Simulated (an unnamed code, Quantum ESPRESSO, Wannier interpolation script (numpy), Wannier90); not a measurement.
# Spin Hall response of YHg, part 2 of 2

How well does YHg turn a charge current into a spin current?

Quantum ESPRESSO and Wannier90; PBE, plane waves, spinors with spin–orbit coupling; Wannier interpolation.

So far. Step 2 (SCF on spinors): The run, held to time reversal, converged; its Fermi energy lies at 14.10 eV on this program's zero.

## 7. Check of the interpolation

Level of this step: PBE plane-wave DFT on spinors with spin-orbit coupling, PseudoDojo norm-conserving fully relativistic potentials; Wannier interpolation (Wannier90).

Before any sum the model is held against the path.

File w.win:

```
(the same file with)
geninterp = true
```

Launch:

```
$ OMP_NUM_THREADS=1 postw90.x w > geninterp.out
```

What it wrote:

```text
[excerpt: banners, tables of k-points and intermediate centres left out]
                                    SYSTEM
                                    ------
                              Lattice Vectors (Ang)
                    a_1     3.680000   0.000000   0.000000
                    a_2     0.000000   3.680000   0.000000
                    a_3     0.000000   0.000000   3.680000
                   Unit Cell Volume:      49.83603  (Ang^3)
                        Reciprocal-Space Vectors (Ang^-1)
                    b_1     1.707387   0.000000   0.000000
                    b_2     0.000000   1.707387   0.000000
                    b_3     0.000000   0.000000   1.707387
 *----------------------------------------------------------------------------*
 |   Site       Fractional Coordinate          Cartesian Coordinate (Ang)     |
 +----------------------------------------------------------------------------+
 | y    1   0.50000   0.50000   0.50000   |    1.84000   1.84000   1.84000    |
 | hg   1   0.00000   0.00000   0.00000   |    0.00000   0.00000   0.00000    |
 *----------------------------------------------------------------------------*
 *-------------------------------- POSTW90 -----------------------------------*
 |  Number of Wannier Functions               :                36             |
 |  Number of electrons per state             :                 1             |
 |  Scissor shift applied to conduction bands :             0.000             |
 |  Number of valence bands                   :       not defined             |
 |  Fermi energy (eV)                         :             0.000             |
 |  Output verbosity (1=low, 5=high)          :                 1             |
 |  Timing Level (1=low, 5=high)              :                 1             |
[... cut ...]
 |  Global interpolation k-points defined     :                 F             |
 *----------------------------------------------------------------------------*
 *----------------------------------------------------------------------------*
 *------------------------Generic Band Interpolation--------------------------*
 |  Compute Properties at given k-points      :                 T             |
 |  Calculate band gradients                  :                 F             |
 |  Write data into a single file             :                 T             |
 *----------------------------------------------------------------------------*
 *---------------------------------- K-MESH ----------------------------------*
 +----------------------------------------------------------------------------+
 |                    Distance to Nearest-Neighbour Shells                    |
 |                    ------------------------------------                    |
 |          Shell             Distance (Ang^-1)          Multiplicity         |
 |          -----             -----------------          ------------         |
 +----------------------------------------------------------------------------+
 | The b-vectors are chosen automatically                                     |
 | The following shells are used:                       1                     |
 +----------------------------------------------------------------------------+
 |                        Shell   # Nearest-Neighbours                        |
 |                        -----   --------------------                        |
 |                          1               6                                 |
 +----------------------------------------------------------------------------+
 | Completeness relation is fully satisfied [Eq. (B1), PRB 56, 12847 (1997)]  |
 +----------------------------------------------------------------------------+
 |                  b_k Vectors (Ang^-1) and Weights (Ang^2)                  |
 |                  ----------------------------------------                  |
 |            No.         b_k(x)      b_k(y)      b_k(z)        w_b           |
 |            ---        --------------------------------     --------        |
 +----------------------------------------------------------------------------+
 |                           b_k Directions (Ang^-1)                          |
 |                           -----------------------                          |
 |            No.           x           y           z                         |
 |            ---        --------------------------------                     |
 +----------------------------------------------------------------------------+
 Reading restart information from file w.chk :
 written on   at 21:34:22 ... done
 *---------------------------------------------------------------------------*
 |                      Generic Band Interpolation routines                  |
 *---------------------------------------------------------------------------*
 |                                All done.                                  |
 *---------------------------------------------------------------------------*
 *===========================================================================*
 *===========================================================================*
 All done: postw90 exiting
```

Wannier model against the run's bands. Electronic bands along the path, in eV, zero at the Fermi level; # counts the bands kept:

```csv
point,#3,#4,#5,#6,#7,#8,#9,#10
Γ,0.24,0.24,0.24,0.24,3.75,3.75,3.75,3.75
halfway,-0.83,-0.83,0.11,0.11,1.60,1.60,1.98,1.98
X,-3.69,-3.69,-0.03,-0.03,0.82,0.82,1.14,1.14
halfway,-2.52,-2.52,0.33,0.33,0.63,0.63,1.79,1.79
M,-0.90,-0.90,-0.37,-0.37,0.52,0.52,2.82,2.82
halfway,-0.83,-0.83,-0.10,-0.10,0.91,0.91,1.88,1.88
Γ,0.24,0.24,0.24,0.24,3.75,3.75,3.75,3.75
halfway,-0.48,-0.48,-0.07,-0.07,0.70,0.70,1.84,1.84
R,-1.90,-1.90,-1.83,-1.83,-1.83,-1.83,4.84,4.84
halfway,-2.02,-2.02,-0.52,-0.52,1.50,1.50,2.54,2.54
X,-3.69,-3.69,-0.03,-0.03,0.82,0.82,1.14,1.14
```

The same for DFT:

```csv
point,#3,#4,#5,#6,#7,#8,#9,#10
Γ,0.24,0.24,0.24,0.24,3.35,3.35,3.73,3.73
X,-3.69,-3.69,-0.03,-0.03,0.82,0.82,1.14,1.14
M,-0.90,-0.90,-0.37,-0.37,0.52,0.52,2.82,2.82
Γ,0.24,0.24,0.24,0.24,3.35,3.35,3.73,3.73
R,-1.90,-1.90,-1.83,-1.83,-1.83,-1.83,4.84,4.84
X,-3.69,-3.69,-0.03,-0.03,0.82,0.82,1.14,1.14
```

Read from the output:

```
miss along the path near the Fermi energy, r.m.s.  : 0.027 eV
miss along the path near the Fermi energy, largest : 0.0976 eV
```

## 8. Sums over the zone

Now the model is summed over the zone. Several meshes show the convergence; the finer ones use the symmetry of the state to skip equivalent points.

A script takes Wannier90's subspace and gauge as they are, with no iterations of its own, and reads the exact spin matrices. Pairs of states closer than 0.02 eV are damped in the spin and orbital sums (the key broadening serves the optics alone). Meshes are rounded to multiples of the Wannier mesh, and the results are averaged over the point group, which imposes its zeros and equalities. 

File berry.in:

```
seed = w
model = wannier90
reduce_mesh = true
fermi_energy = 14.10051
temperature = 100
threads = 2
electrons = 15
meshes = 20 20 20  44 44 44  68 68 68
outer_window = 5.33 43.76
frozen_window = 5.33 17.1
broadening = 0.05
```

Launch:

```
$ python berry.py berry.in
```

What it wrote:

```text
Wannier interpolation of Berry-phase quantities

 bands 74, functions 36, k-points 64 (4 4 4), neighbours 6
 states in the outer window: 66 to 72; frozen: 16 to 22
 subspace: Omega_I = 37.1761 A^2 [...]; least singular value of the projections 4.94e-02; [...]; share on the trial orbitals 0.9624
 total spread 63.6777 A^2
   n      centre (A)                     spread (A^2)
   1    1.8400    1.8400    1.8400     2.8656
   2    1.8400    1.8400    1.8400     2.8656
   3    1.8400    1.8400    1.8400     3.0886
   4    1.8400    1.8400    1.8400     3.0886
   5    1.8400    1.8400    1.8400     3.0887
   6    1.8400    1.8400    1.8400     3.0887
[...]
sums are averaged over 96 operations of the point group (48 with time reversal)
 Fermi level of the model for 15 electrons at 100 K: 14.0778 eV (-23 meV from the typed one)
 model ready after 4 s

 anomalous Hall conductivity at the Fermi level (S/cm)
   mesh            T = 0: yz          zx          xy    |  T: yz          zx          xy       seconds   points summed
   20   20   20          0.0         0.0         0.0  |         0.0         0.0         0.0      11.5      8000
   44   44   44          0.0         0.0         0.0  |         0.0         0.0         0.0       5.2      3584
   68   68   68          0.0         0.0         0.0  |         0.0         0.0         0.0      15.2     10560
 mesh 20 20 20: spin Hall z:xy x:yz y:zx     216.7     216.7     216.7; orbital    1734.5    1734.5    1734.5; Nernst   0.000   0.000   0.000
 mesh 44 44 44: spin Hall z:xy x:yz y:zx     221.9     221.9     221.9; orbital    1730.5    1730.5    1730.5; Nernst   0.000   0.000   0.000
 mesh 68 68 68: spin Hall z:xy x:yz y:zx     222.8     222.8     222.8; orbital    1738.8    1738.8    1738.8; Nernst   0.000   0.000   0.000
 largest part removed by the averaging on the shifted mesh 20 20 20 (noise of model and mesh): ahc 0, shc 2, ohc 29

 at the Fermi level, T = 100 K: states below 14.997, density of states 1.514 /eV a cell
[...]
plasma energies xx yy zz (eV):    4.256    4.256    4.256
[...]
spin Hall conductivity ((hbar/e) S/cm); rows current, columns field
   x         0.0        0.0        0.0
             0.0        0.0      222.8
             0.0     -222.8        0.0
   y         0.0        0.0     -222.8
             0.0        0.0        0.0
           222.8        0.0        0.0
   z         0.0      222.8        0.0
          -222.8        0.0        0.0
             0.0        0.0        0.0
 orbital (atom-centred) Hall conductivity ((hbar/e) S/cm); rows current, columns field
   x         0.0        0.0        0.0
             0.0        0.0     1738.8
             0.0    -1738.8        0.0
   y         0.0        0.0    -1738.8
             0.0        0.0        0.0
          1738.8        0.0        0.0
   z         0.0     1738.8        0.0
         -1738.8        0.0        0.0
             0.0        0.0        0.0
[...]
done after 36 s
```

Elapsed: 37 s, on 2 threads; peak memory 0.36 GiB; 71 s of CPU time.

Counting electrons on the dense mesh moves the Fermi energy by -23 meV from the typed one; the mesh and smearing of the self-consistent run and the miss of the model all enter. All sums of the script use the moved value.

The model follows the run's bands within 1.5 eV of the Fermi energy to 27 meV r.m.s. and 98 meV at worst, inside the 50 and 400 meV that were set as limits.

On the meshes from coarse to fine the spin Hall component z:xy at 100 K reads 217, 222 and 223 (hbar/e) S/cm. The last step changes it by under 1 %, so at the Fermi energy the sum has settled for this model.

T = 100 K, mesh [68, 68, 68]. Table of spin Hall conductivity, z:xy = x:yz = y:zx by shift of the Fermi energy, zero at the neutral filling:

shift of the Fermi energy (eV), spin Hall conductivity, z:xy = x:yz = y:zx ((hbar/e) S/cm) and a bar from the least value:
```
    -1.50         -8 ##################
    -1.35        -51 ################
    -1.20       -106 #############
    -1.05       -123 ############
    -0.95       -116 #############
    -0.80        -61 ###############
    -0.65         15 ###################
    -0.50        108 ########################
    -0.35        219 #############################
    -0.20        239 ##############################
    -0.05        232 ##############################
     0.00        223 #############################
     0.05        206 ############################
     0.20        120 ########################
     0.35         28 ####################
     0.50        162 ##########################
     0.65         34 ####################
     0.80        -54 ################
     0.95       -204 #########
     1.05       -259 ######
     1.20       -305 ####
     1.35       -350 #
     1.50       -380
```

## 9. Spin Hall conductivity by postw90

postw90 gives one component by its own formula, as a check of size and sign.

File w.win:

```
(the same file with)
berry = true
berry_task = shc
shc_method = qiao
berry_kmesh = 12 12 12
shc_alpha = 1
shc_beta = 2
shc_gamma = 3
kubo_adpt_smr = false
kubo_smr_fixed_en_width = 0.05
fermi_energy_min = 13.1005
fermi_energy_max = 15.1005
fermi_energy_step = 0.1
```

Launch:

```
$ OMP_NUM_THREADS=1 mpirun -n 2 postw90.x w > shc.out
```

What it wrote:

```text
[excerpt: banners, tables of k-points and intermediate centres left out]
                                    SYSTEM
                                    ------
                              Lattice Vectors (Ang)
                    a_1     3.680000   0.000000   0.000000
                    a_2     0.000000   3.680000   0.000000
                    a_3     0.000000   0.000000   3.680000
                   Unit Cell Volume:      49.83603  (Ang^3)
                        Reciprocal-Space Vectors (Ang^-1)
                    b_1     1.707387   0.000000   0.000000
                    b_2     0.000000   1.707387   0.000000
                    b_3     0.000000   0.000000   1.707387
 *----------------------------------------------------------------------------*
 |   Site       Fractional Coordinate          Cartesian Coordinate (Ang)     |
 +----------------------------------------------------------------------------+
 | y    1   0.50000   0.50000   0.50000   |    1.84000   1.84000   1.84000    |
 | hg   1   0.00000   0.00000   0.00000   |    0.00000   0.00000   0.00000    |
 *----------------------------------------------------------------------------*
 *-------------------------------- POSTW90 -----------------------------------*
 |  Number of Wannier Functions               :                36             |
 |  Number of electrons per state             :                 1             |
 |  Scissor shift applied to conduction bands :             0.000             |
 |  Number of valence bands                   :       not defined             |
 |  Fermi energy     :      21 steps from   13.101 to   15.101 eV             |
 |  Output verbosity (1=low, 5=high)          :                 1             |
 |  Timing Level (1=low, 5=high)              :                 1             |
[... cut ...]
 +----------------------------------------------------------------------------+
 | Completeness relation is fully satisfied [Eq. (B1), PRB 56, 12847 (1997)]  |
 +----------------------------------------------------------------------------+
 |                  b_k Vectors (Ang^-1) and Weights (Ang^2)                  |
 |                  ----------------------------------------                  |
 |            No.         b_k(x)      b_k(y)      b_k(z)        w_b           |
 |            ---        --------------------------------     --------        |
 +----------------------------------------------------------------------------+
 |                           b_k Directions (Ang^-1)                          |
 |                           -----------------------                          |
 |            No.           x           y           z                         |
 |            ---        --------------------------------                     |
 +----------------------------------------------------------------------------+
 Reading restart information from file w.chk :
 written on   at 21:34:22 ... done
 Reading overlaps from w.mmn in get_AA_R
 Reading spin matrices from w.spn in get_SS_R : Created
 Reading spin matrices from w.spn in get_SHC_R : Created
 Reading overlaps from w.mmn in get_SHC_R
 Properties calculated in module  b e r r y
   * Spin Hall Conductivity
     Qiao's SHC (Phys.Rev.B 98.214402)
     Fermi energy scan
 Calculation started
 Interpolation grid: 12 12 12
 Using fixed smearing
       fixed smearing width    0.050 eV
 Output data files related to Spin Hall conductivity:
   * w-shc-fermiscan.dat
 All done: postw90 exiting
```

T = 0 K, mesh [12, 12, 12]. Spin Hall conductivity, z:xy against shift of the Fermi energy, zero at the Fermi energy typed for the model:

```csv
shift of the Fermi energy (eV),"spin Hall conductivity, z:xy ((hbar/e) S/cm)"
-1.000,-126
-0.900,-128
-0.800,-58.1
-0.700,-15.3
-0.600,24
-0.500,49.9
-0.400,268
-0.300,255
-0.200,263
-0.100,28.9
0.000,193
0.100,240
0.200,17.1
0.300,-14.6
0.400,24.1
0.500,238
0.600,12.5
0.700,-30.3
0.800,-96.8
0.900,-179
1.000,-276
```

The scan is centred on the Fermi energy typed for the model. At zero temperature and on this coarse mesh it is a rough check: at zero shift it gives 193, and the dense sum at 100 K gave 223 for this component, at a Fermi energy moved by -23 meV. The two also damp close pairs of states differently (0.05 and 0.02 eV), which matters where spin–orbit splittings are that small.

## 10. By hand

The volume an atom is 24.92 Å³, and its cube root, d = 2.92 Å, serves as a length scale. One conductance quantum over that length gives (e²/h)/d = 3.874×10⁻⁵ S / 2.92×10⁻⁸ cm = 1327 S/cm. The computed 223 (ħ/e) × S/cm is 0.17 of that. For a sample with a resistivity of 50 μΩ cm (σ = 2×10⁴ S/cm, a value assumed for the example) the spin Hall angle, θ = (2e/ħ) σ_s/σ, would be 2 × 223/20000 = 2.2 %; authors who leave out the factor 2 quote half of that.

## 11. Summary of results

```json
{
 "spin Hall conductivity z:xy (spin:current,field) at 100 K": "223 (hbar/e) S/cm",
 "Wannier functions": "36, miss along the path 27 meV r.m.s. near the Fermi energy"
}
```

In words: The spin Hall conductivity z:xy is 223 (hbar/e) S/cm. Within ±1.0 eV this spin Hall component is largest in size, about 241, with the Fermi energy shifted by -0.15 eV, and it changes sign in that range; away from zero shift the mesh wasn't checked. Only the intrinsic part is computed; wherever there are carriers, scattering adds side-jump and skew parts of either sign.

[Logs and program files are shortened in this print: banners, set-up blocks, solver, clock and traceback lines can be left out without a mark of their own.]

[Logs are printed without paths, hosts, clocks, repeated set-up lines and the standing remarks that a program may print on its own settings, such as how far it seeks lower states.]

[Hosts, paths, dates, database ids (printed as entryN), source tags and the programs' standing remarks are cut or masked in the printed files.]

[Where a cell is said to come from a database of computed structures, the database is the Materials Project.]

[Lattice constants of own cells that a recipe calls measured were typed without a cited source.]

[This study's Quantum ESPRESSO runs used version 7.5.]
